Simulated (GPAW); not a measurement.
# Ag L₃ ELNES/XANES of Ag (Silver, Fm-3m) from DFT

Aim: the near-edge shape at the Ag L₃ edge of Ag (Silver, Fm-3m), and what the core hole does to it.

Main program and level: GPAW 26.7.0; X-ray absorption from dipole matrix elements to empty bands, plane-wave PAW RPBE.

Report form: the programs' logs are mostly left out.

## 1. The starting structure

It takes space group Fm-3m (No. 225, cubic). Conventional cell: a = 4.085 Å, b = 4.085 Å, c = 4.085 Å, α = 90.00°, β = 90.00°, γ = 90.00°. Nearest to Ag lie 12 Ag at 2.89 Å.

## 2. The field without a hole

A plain self-consistent run shows whether there is a gap, which decides the set-up of the core-hole run.

scf.py reads:

```python
import numpy as np
from ase import Atoms
from ase.parallel import parprint, paropen
from gpaw import GPAW, PW, FermiDirac, Mixer, MixerDif, setup_paths
from gpaw.test import gen
setup_paths.insert(0, '.')
gen('Ag', name='nch2p', xcname='RPBE', corehole=(2, 1, 0), write_xml=True)
from gpaw.mpi import world
world.barrier()

atoms = Atoms('Ag',
    cell=[[0, 2.04275, 2.04275],
     [2.04275, 0, 2.04275],
     [2.04275, 2.04275, 0]],
    scaled_positions=[[0, 0, 0]],
    pbc=True)
atoms.calc = calc = GPAW(legacy_gpaw=True, mode=PW(430, force_complex_dtype=True), xc='RPBE', setups={0: 'nch2p'},
    kpts={'size': (10, 10, 10), 'gamma': True}, occupations=FermiDirac(0.05),
    charge=0, mixer=Mixer(0.1, 5, 50), maxiter=150,
    convergence={'density': 0.0001, 'eigenstates': 1e-6}, txt='scf.txt')
energy = atoms.get_potential_energy() + calc.get_reference_energy()
ef = calc.get_fermi_level()
out = dict(energy=energy, fermi=ef, forces=atoms.get_forces().tolist())
parprint(f'all-electron energy {energy:.4f} eV, Fermi level {ef:.4f} eV')
ev = np.array([[calc.get_eigenvalues(k, s) for k in range(len(calc.get_ibz_k_points()))] for s in range(calc.get_number_of_spins())])
out['homo'], out['lumo'], out['counts'] = ev[ev < ef].max(), ev[ev > ef].min(), sorted(set((ev < ef).sum((0, 2)).tolist()))
out['filled'] = (ev[:, 0] < ef).sum(1).tolist()
import json
with paropen('out.json', 'w') as f:
    json.dump(out, f)
```

Run with:

```
$ OMP_NUM_THREADS=1 mpirun -n 4 gpaw python scf.py
```

Elapsed: 5.2 s, on 4 MPI ranks of Intel Xeon Platinum 8488C (Sapphire Rapids), shared host; peak memory 0.15 GiB; 19 s of CPU time.

The mesh shows no gap, so the system is treated as a metal and the core electron is put at the Fermi level (neutral cell).

## 3. Spectrum without a core hole, Ag atom 1

Without a hole the spectrum is the empty density of states of the right symmetry on the absorber, weighted by matrix elements. It needs only the small cell and serves as the baseline. The data set with a hole of occupation 0 only carries the core orbital.

The absorber has 12 Ag at 2.89 Å (cuboctahedral, site symmetry m-3m).

xas.py reads:

```python
import numpy as np
from ase import Atoms
from ase.parallel import parprint, paropen
from gpaw import GPAW, PW, FermiDirac, Mixer, MixerDif, setup_paths
from gpaw.test import gen
setup_paths.insert(0, '.')
gen('Ag', name='nch2p', xcname='RPBE', corehole=(2, 1, 0), write_xml=True)
from gpaw.mpi import world
world.barrier()

atoms = Atoms('Ag',
    cell=[[0, 2.04275, 2.04275],
     [2.04275, 0, 2.04275],
     [2.04275, 2.04275, 0]],
    scaled_positions=[[0, 0, 0]],
    pbc=True)
atoms.calc = calc = GPAW(legacy_gpaw=True, mode=PW(430, force_complex_dtype=True), xc='RPBE', setups={0: 'nch2p'},
    kpts={'size': (14, 14, 14), 'gamma': True}, occupations=FermiDirac(0.1),
    charge=0, mixer=Mixer(0.1, 5, 50), maxiter=150,
    convergence={'density': 0.0001, 'eigenstates': 1e-6}, txt='scf.txt')
energy = atoms.get_potential_energy() + calc.get_reference_energy()
ef = calc.get_fermi_level()
out = dict(energy=energy, fermi=ef, forces=atoms.get_forces().tolist())
parprint(f'all-electron energy {energy:.4f} eV, Fermi level {ef:.4f} eV')
ev = np.array([[calc.get_eigenvalues(k, s) for k in range(len(calc.get_ibz_k_points()))] for s in range(calc.get_number_of_spins())])
out['homo'], out['lumo'], out['counts'] = ev[ev < ef].max(), ev[ev > ef].min(), sorted(set((ev < ef).sum((0, 2)).tolist()))
out['filled'] = (ev[:, 0] < ef).sum(1).tolist()

from ase.units import Ha
from gpaw.xas import dipole_matrix_elements
nb = int(calc.get_number_of_electrons() / 2) + 14
top = nb
nscf = calc.fixed_density(kpts={'size': (11, 11, 11), 'gamma': True},
    convergence={'eigenstates': 1.0}, txt='nscf.txt')
nscf.diagonalize_full_hamiltonian(nbands=nb)
cell = atoms.cell.array
ops = [cell.T @ U.T @ np.linalg.inv(cell.T) for U in nscf.wfs.kd.symmetry.op_scc]
E = np.arange(-25, 34, 0.1)
fwhm = np.interp(E, [4, 25], [2.4, 3.5])
Y, X, zero, highest = 0, 0, 1e9, 1e9
for spin in range(nscf.get_number_of_spins()):
    wfs = nscf.wfs
    mine = wfs.bd.get_slice()  # this rank's bands
    A = dipole_matrix_elements(wfs.setups[0])
    eps = np.zeros((wfs.kd.nibzkpts, nb))
    d = np.zeros((3, A.shape[1], wfs.kd.nibzkpts, nb), complex)
    for kpt in wfs.kpt_u:
        if kpt.s == spin and 0 in kpt.P_ani:
            eps[kpt.k, mine] = kpt.eps_n * Ha
            d[:, :, kpt.k, mine] = (kpt.weight * wfs.nspins / 2) ** 0.5 * np.inner(A, kpt.P_ani[0])
    world.sum(eps)
    world.sum(d)
    T = np.einsum('amkn,bmkn->abkn', d, d.conj()).real
    T = sum(np.einsum('ai,ijkn,bj->abkn', R, T, R) for R in ops) / len(ops)
    empty = eps > ef
    zero, highest = min(zero, eps[empty].min()), min(highest, eps[:, top - 1].min())
    lines = [(eps, T, empty)] if spin == 0 else lines + [(eps, T, empty)]
for eps, T, empty in lines:
    f = np.einsum('aakn->akn', T).reshape(3, -1)
    x = eps.ravel() - zero
    w = np.interp(x, E, fwhm) / 2.35482
    g = np.exp(-0.5 * ((E[:, None] - x) / w) ** 2) / (w * (2 * np.pi) ** 0.5)
    Y = Y + (f * empty.ravel()) @ g.T
    X = X + (f * ~empty.ravel()) @ g.T
out.update(E=E.round(2).tolist(), xas=Y.tolist(), xes=X.tolist(), zero=zero, valid=highest - zero, nk=len(eps), nb=nb)
for i in range(0, len(E), 10):
    parprint(f'{E[i]:7.2f}', *(f'{v:10.3e}' for v in Y[:, i]))
import json
with paropen('out.json', 'w') as f:
    json.dump(out, f)
```

Run with:

```
$ OMP_NUM_THREADS=1 mpirun -n 4 gpaw python xas.py
```

Run time: 7.2 s. Hardware: 4 MPI ranks; peak memory 0.17 GiB.

The Ag L₃ spectrum, Ag atom 1, no core hole (energy from the lowest empty level; intensity scaled to a mean of 1 over the first 20 eV):

```tsv
E (eV)	intensity
-2.0	0.03
-1.5	0.10
-1.0	0.21
-0.5	0.38
0.0	0.56
0.5	0.70
1.0	0.76
1.5	0.77
2.0	0.77
2.5	0.78
3.0	0.83
3.5	0.88
4.0	0.93
4.5	0.96
5.0	0.96
5.5	0.95
6.0	0.96
6.5	1.00
7.0	1.05
7.5	1.10
8.0	1.14
8.5	1.16
9.0	1.16
9.5	1.15
10.0	1.15
10.5	1.14
11.0	1.14
11.5	1.12
12.0	1.10
12.5	1.07
13.0	1.03
13.5	1.00
14.0	0.96
14.5	0.95
15.0	0.96
15.5	1.00
16.0	1.07
16.5	1.14
17.0	1.18
17.5	1.19
18.0	1.14
18.5	1.06
19.0	0.94
19.5	0.84
20.0	0.76
20.5	0.75
21.0	0.79
21.5	0.89
22.0	1.02
22.5	1.15
23.0	1.26
23.5	1.35
24.0	1.40
24.5	1.44
25.0	1.44
25.5	1.43
26.0	1.38
26.5	1.32
27.0	1.24
27.5	1.16
28.0	1.09
28.5	1.03
29.0	1.00
29.5	0.99
30.0	0.98
30.5	0.99
31.0	1.00
31.5	1.01
32.0	1.02
```

Main maxima below 30 eV (height): 8.8 eV (1.16), 17.4 eV (1.19) and 25.0 eV (1.44). At an L edge the dipole rule selects empty d and s states; the absorber's d shell is nominally full, so the onset shows only d character mixed into the empty bands.

The same matrix elements for filled bands give the Ag L₃ emission of Ag atom 1 (ground-state approximation; energy from the lowest empty level, largest value 1):

```tsv
E (eV)	emission
-24.00	0.00
-23.25	0.00
-22.50	0.00
-21.75	0.00
-21.00	0.00
-20.25	0.00
-19.50	0.00
-18.75	0.00
-18.00	0.00
-17.25	0.00
-16.50	0.00
-15.75	0.00
-15.00	0.00
-14.25	0.00
-13.50	0.00
-12.75	0.00
-12.00	0.00
-11.25	0.00
-10.50	0.00
-9.75	0.00
-9.00	0.01
-8.25	0.03
-7.50	0.13
-6.75	0.34
-6.00	0.62
-5.25	0.87
-4.50	1.00
-3.75	0.92
-3.00	0.66
-2.25	0.34
-1.50	0.14
-0.75	0.05
0.00	0.02
0.75	0.01
1.50	0.00
2.25	0.00
3.00	0.00
```

Emission maxima: -4.4 eV (1.00).

## 4. Reference energy of the supercell

The photon energy needs a difference of total energies, so the cell and mesh of the coming hole run are first run without a hole.

scf.py: that of step 2 with these lines changed.

```diff
@@ -10,10 +10,17 @@
 
-atoms = Atoms('Ag',
-    cell=[[0, 2.04275, 2.04275],
-     [2.04275, 0, 2.04275],
-     [2.04275, 2.04275, 0]],
-    scaled_positions=[[0, 0, 0]],
+atoms = Atoms('Ag8',
+    cell=[[0, 4.0855, 4.0855],
+     [4.0855, 0, 4.0855],
+     [4.0855, 4.0855, 0]],
+    scaled_positions=[[0, 0, 0],
+     [0, 0, 0.5],
+     [0, 0.5, 0],
+     [0.5, 0, 0],
+     [0, 0.5, 0.5],
+     [0.5, 0, 0.5],
+     [0.5, 0.5, 0],
+     [0.5, 0.5, 0.5]],
     pbc=True)
 atoms.calc = calc = GPAW(legacy_gpaw=True, mode=PW(430, force_complex_dtype=True), xc='RPBE', setups={0: 'nch2p'},
-    kpts={'size': (10, 10, 10), 'gamma': True}, occupations=FermiDirac(0.05),
+    kpts={'size': (5, 5, 5), 'gamma': True}, occupations=FermiDirac(0.1),
     charge=0, mixer=Mixer(0.1, 5, 50), maxiter=150,
```

Run with:

```
$ OMP_NUM_THREADS=1 mpirun -n 4 gpaw python scf.py
```

Wall time 15 s (4 MPI ranks); peak memory 0.21 GiB; 58 s of CPU time.

Reference energy: -1156868.961 eV with the cores included.

## 5. Spectrum with XCH, Ag atom 1

The holes are 5.8 Å apart. In GPAW the data set carries the hole's charge, so charge=0 means a charged cell and charge=-1 a neutral one. The excited electron is kept in the cell, where it fills the lowest empty states and screens the hole. After the field has converged, empty bands are computed with the density fixed and the dipole matrix elements are summed.

xas.py: that of step 3 with these lines changed.

```diff
@@ -6,3 +6,3 @@
 setup_paths.insert(0, '.')
-gen('Ag', name='nch2p', xcname='RPBE', corehole=(2, 1, 0), write_xml=True)
+gen('Ag', name='fch2p', xcname='RPBE', corehole=(2, 1, 1), write_xml=True)
 from gpaw.mpi import world
@@ -10,11 +10,18 @@
 
-atoms = Atoms('Ag',
-    cell=[[0, 2.04275, 2.04275],
-     [2.04275, 0, 2.04275],
-     [2.04275, 2.04275, 0]],
-    scaled_positions=[[0, 0, 0]],
+atoms = Atoms('Ag8',
+    cell=[[0, 4.0855, 4.0855],
+     [4.0855, 0, 4.0855],
+     [4.0855, 4.0855, 0]],
+    scaled_positions=[[0, 0, 0],
+     [0, 0, 0.5],
+     [0, 0.5, 0],
+     [0.5, 0, 0],
+     [0, 0.5, 0.5],
+     [0.5, 0, 0.5],
+     [0.5, 0.5, 0],
+     [0.5, 0.5, 0.5]],
     pbc=True)
-atoms.calc = calc = GPAW(legacy_gpaw=True, mode=PW(430, force_complex_dtype=True), xc='RPBE', setups={0: 'nch2p'},
-    kpts={'size': (14, 14, 14), 'gamma': True}, occupations=FermiDirac(0.1),
-    charge=0, mixer=Mixer(0.1, 5, 50), maxiter=150,
+atoms.calc = calc = GPAW(legacy_gpaw=True, mode=PW(430, force_complex_dtype=True), xc='RPBE', setups={0: 'fch2p'},
+    kpts={'size': (5, 5, 5), 'gamma': True}, occupations=FermiDirac(0.1),
+    charge=-1, mixer=Mixer(0.1, 5, 50), maxiter=150,
     convergence={'density': 0.0001, 'eigenstates': 1e-6}, txt='scf.txt')
@@ -30,10 +37,9 @@
 from gpaw.xas import dipole_matrix_elements
-nb = int(calc.get_number_of_electrons() / 2) + 14
-top = nb
-nscf = calc.fixed_density(kpts={'size': (11, 11, 11), 'gamma': True},
-    convergence={'eigenstates': 1.0}, txt='nscf.txt')
-nscf.diagonalize_full_hamiltonian(nbands=nb)
+nb = int(calc.get_number_of_electrons() / 2) + 84
+top, nb = nb, nb + 8 + nb // 12
+nscf = calc.fixed_density(kpts={'size': (6, 6, 6), 'gamma': True}, nbands=nb,
+    convergence={'bands': top, 'eigenstates': 5e-3}, maxiter=60, txt='nscf.txt')
 cell = atoms.cell.array
 ops = [cell.T @ U.T @ np.linalg.inv(cell.T) for U in nscf.wfs.kd.symmetry.op_scc]
-E = np.arange(-25, 34, 0.1)
+E = np.arange(-6, 34, 0.1)
 fwhm = np.interp(E, [4, 25], [2.4, 3.5])
```

Run with:

```
$ OMP_NUM_THREADS=1 mpirun -n 4 gpaw python xas.py
```

It took 41 s on 4 MPI ranks; peak memory 0.31 GiB; 2.7 min of CPU time.

The Ag L₃ spectrum, Ag atom 1, excited-electron core hole (neutral cell) (energy from the lowest empty level; intensity scaled to a mean of 1 over the first 20 eV):

```tsv
E (eV)	intensity
-2.0	0.01
-1.0	0.07
0.0	0.24
1.0	0.43
2.0	0.53
3.0	0.67
4.0	0.80
5.0	0.86
6.0	0.95
7.0	1.08
8.0	1.19
9.0	1.23
10.0	1.23
11.0	1.19
12.0	1.11
13.0	1.04
14.0	1.02
15.0	1.11
16.0	1.28
17.0	1.36
18.0	1.24
19.0	1.01
20.0	0.91
21.0	1.05
22.0	1.33
23.0	1.56
24.0	1.64
25.0	1.60
26.0	1.48
27.0	1.33
28.0	1.19
29.0	1.12
30.0	1.12
31.0	1.15
32.0	1.18
```

Main maxima below 30 eV (height): 9.4 eV (1.23), 17.0 eV (1.36) and 24.0 eV (1.64). 

## 6. Spectrum with FCH, Ag atom 1

The holes are 5.8 Å apart. In GPAW the data set carries the hole's charge, so charge=0 means a charged cell and charge=-1 a neutral one. The excited electron is left out and a uniform background balances the charge. After the field has converged, empty bands are computed with the density fixed and the dipole matrix elements are summed.

Changed against the first core-hole run: core hole to FCH.

xas.py: that of step 5 with these lines changed.

```diff
@@ -25,3 +25,3 @@
     kpts={'size': (5, 5, 5), 'gamma': True}, occupations=FermiDirac(0.1),
-    charge=-1, mixer=Mixer(0.1, 5, 50), maxiter=150,
+    charge=0, mixer=Mixer(0.1, 5, 50), maxiter=150,
     convergence={'density': 0.0001, 'eigenstates': 1e-6}, txt='scf.txt')
```

Wall time 42 s (4 MPI ranks); peak memory 0.31 GiB; 2.8 min of CPU time.

```tsv
E (eV)	first run	this run
-2.0	0.01	0.01
-1.0	0.07	0.08
0.0	0.24	0.24
1.0	0.43	0.42
2.0	0.53	0.52
3.0	0.67	0.61
4.0	0.80	0.76
5.0	0.86	0.85
6.0	0.95	0.91
7.0	1.08	1.03
8.0	1.19	1.16
9.0	1.23	1.22
10.0	1.23	1.24
11.0	1.19	1.22
12.0	1.11	1.16
13.0	1.04	1.08
14.0	1.02	1.03
15.0	1.11	1.07
16.0	1.28	1.22
17.0	1.36	1.36
18.0	1.24	1.34
19.0	1.01	1.13
20.0	0.91	0.94
21.0	1.05	0.97
22.0	1.33	1.21
23.0	1.56	1.49
24.0	1.64	1.64
25.0	1.60	1.65
26.0	1.48	1.57
27.0	1.33	1.43
28.0	1.19	1.27
29.0	1.12	1.16
30.0	1.12	1.13
31.0	1.15	1.15
32.0	1.18	1.19
```

Against the first run the r.m.s. difference is 5 %. The highest intensity below 24 eV stays at 23.8 eV.

The photon energy of the zero moves by -0.09 eV.

## 7. Supercell without a hole, the energy reference

The cell and mesh change for the next run, so it gets a reference energy of its own.

scf.py: that of step 4 with these lines changed.

```diff
@@ -10,13 +10,7 @@
 
-atoms = Atoms('Ag8',
-    cell=[[0, 4.0855, 4.0855],
-     [4.0855, 0, 4.0855],
-     [4.0855, 4.0855, 0]],
+atoms = Atoms('Ag2',
+    cell=[[0, -2.04275, -2.04275],
+     [0, -2.04275, 2.04275],
+     [-4.0855, 0, 0]],
     scaled_positions=[[0, 0, 0],
-     [0, 0, 0.5],
-     [0, 0.5, 0],
-     [0.5, 0, 0],
-     [0, 0.5, 0.5],
-     [0.5, 0, 0.5],
-     [0.5, 0.5, 0],
      [0.5, 0.5, 0.5]],
@@ -24,3 +18,3 @@
 atoms.calc = calc = GPAW(legacy_gpaw=True, mode=PW(430, force_complex_dtype=True), xc='RPBE', setups={0: 'nch2p'},
-    kpts={'size': (5, 5, 5), 'gamma': True}, occupations=FermiDirac(0.1),
+    kpts={'size': (8, 8, 6), 'gamma': True}, occupations=FermiDirac(0.1),
     charge=0, mixer=Mixer(0.1, 5, 50), maxiter=150,
```

Run with:

```
$ OMP_NUM_THREADS=1 mpirun -n 4 gpaw python scf.py
```

Run time: 6.8 s. Hardware: 4 MPI ranks; peak memory 0.17 GiB; 25 s of CPU time.

## 8. Spectrum with XCH, Ag atom 1

A smaller cell brings the holes closer; here they are 2.9 Å apart.

Changed against the first core-hole run: supercell atoms from 8 to 2; the field's mesh follows (5×5×5 to 8×8×6).

xas.py: that of step 6 with these lines changed.

```diff
@@ -10,13 +10,7 @@
 
-atoms = Atoms('Ag8',
-    cell=[[0, 4.0855, 4.0855],
-     [4.0855, 0, 4.0855],
-     [4.0855, 4.0855, 0]],
+atoms = Atoms('Ag2',
+    cell=[[0, -2.04275, -2.04275],
+     [0, -2.04275, 2.04275],
+     [-4.0855, 0, 0]],
     scaled_positions=[[0, 0, 0],
-     [0, 0, 0.5],
-     [0, 0.5, 0],
-     [0.5, 0, 0],
-     [0, 0.5, 0.5],
-     [0.5, 0, 0.5],
-     [0.5, 0.5, 0],
      [0.5, 0.5, 0.5]],
@@ -24,4 +18,4 @@
 atoms.calc = calc = GPAW(legacy_gpaw=True, mode=PW(430, force_complex_dtype=True), xc='RPBE', setups={0: 'fch2p'},
-    kpts={'size': (5, 5, 5), 'gamma': True}, occupations=FermiDirac(0.1),
-    charge=0, mixer=Mixer(0.1, 5, 50), maxiter=150,
+    kpts={'size': (8, 8, 6), 'gamma': True}, occupations=FermiDirac(0.1),
+    charge=-1, mixer=Mixer(0.1, 5, 50), maxiter=150,
     convergence={'density': 0.0001, 'eigenstates': 1e-6}, txt='scf.txt')
@@ -37,6 +31,7 @@
 from gpaw.xas import dipole_matrix_elements
-nb = int(calc.get_number_of_electrons() / 2) + 84
-top, nb = nb, nb + 8 + nb // 12
-nscf = calc.fixed_density(kpts={'size': (6, 6, 6), 'gamma': True}, nbands=nb,
-    convergence={'bands': top, 'eigenstates': 5e-3}, maxiter=60, txt='nscf.txt')
+nb = int(calc.get_number_of_electrons() / 2) + 24
+top = nb
+nscf = calc.fixed_density(kpts={'size': (9, 9, 6), 'gamma': True},
+    convergence={'eigenstates': 1.0}, txt='nscf.txt')
+nscf.diagonalize_full_hamiltonian(nbands=nb)
 cell = atoms.cell.array
```

Run with:

```
$ OMP_NUM_THREADS=1 mpirun -n 4 gpaw python xas.py
```

Wall time 17 s (4 MPI ranks); peak memory 0.24 GiB.

These settings depart from the first run's and aren't meant as converged.

Against the first run the r.m.s. difference is 16 %. A shift of -1.4 eV leaves 7 %. The highest intensity below 24 eV goes from 23.8 eV (1.63) to 22.4 eV (1.55).

```tsv
E (eV)	first run	this run
-2.0	0.01	0.01
-0.5	0.14	0.17
1.0	0.43	0.55
2.5	0.59	0.77
4.0	0.80	0.91
5.5	0.90	1.09
7.0	1.08	1.11
8.5	1.21	1.12
10.0	1.23	1.08
11.5	1.15	1.02
13.0	1.04	1.04
14.5	1.05	1.28
16.0	1.28	1.22
17.5	1.33	0.93
19.0	1.01	0.93
20.5	0.95	1.34
22.0	1.33	1.54
23.5	1.62	1.51
25.0	1.60	1.35
26.5	1.41	1.16
28.0	1.19	1.11
29.5	1.11	1.13
31.0	1.15	1.15
```

## 9. Reference energy of the supercell

The cell, mesh and cutoff change for the next run, so it gets a reference energy of its own.

scf.py: that of step 7 with these lines changed.

```diff
@@ -10,11 +10,17 @@
 
-atoms = Atoms('Ag2',
-    cell=[[0, -2.04275, -2.04275],
-     [0, -2.04275, 2.04275],
-     [-4.0855, 0, 0]],
+atoms = Atoms('Ag8',
+    cell=[[0, 4.0855, 4.0855],
+     [4.0855, 0, 4.0855],
+     [4.0855, 4.0855, 0]],
     scaled_positions=[[0, 0, 0],
+     [0, 0, 0.5],
+     [0, 0.5, 0],
+     [0.5, 0, 0],
+     [0, 0.5, 0.5],
+     [0.5, 0, 0.5],
+     [0.5, 0.5, 0],
      [0.5, 0.5, 0.5]],
     pbc=True)
-atoms.calc = calc = GPAW(legacy_gpaw=True, mode=PW(430, force_complex_dtype=True), xc='RPBE', setups={0: 'nch2p'},
-    kpts={'size': (8, 8, 6), 'gamma': True}, occupations=FermiDirac(0.1),
+atoms.calc = calc = GPAW(legacy_gpaw=True, mode=PW(120, force_complex_dtype=True), xc='RPBE', setups={0: 'nch2p'},
+    kpts={'size': (5, 5, 5), 'gamma': True}, occupations=FermiDirac(0.1),
     charge=0, mixer=Mixer(0.1, 5, 50), maxiter=150,
```

Run with:

```
$ OMP_NUM_THREADS=1 mpirun -n 4 gpaw python scf.py
```

Run time: 8 s. Hardware: 4 MPI ranks; peak memory 0.17 GiB; 30 s of CPU time.

The run finished; it serves as a test, and its numbers are not taken as the result.

(Continued in part 2 of 2.)

[Logs are printed without paths, hosts, clocks, repeated set-up lines and the standing remarks that a program may print on its own settings, such as how far it seeks lower states.]

[Hosts, paths, dates, database ids (printed as entryN), source tags and the programs' standing remarks are cut or masked in the printed files.]

[Lists of maxima count a maximum above −3 eV only where it reaches 4 % of the highest in the window and stands out from its surroundings by 2 % of it (1.5 % where it reaches 55 %); shoulders and weaker maxima are passed over, and of the rest the first, up to two pre-edge ones and the few strongest are named.]
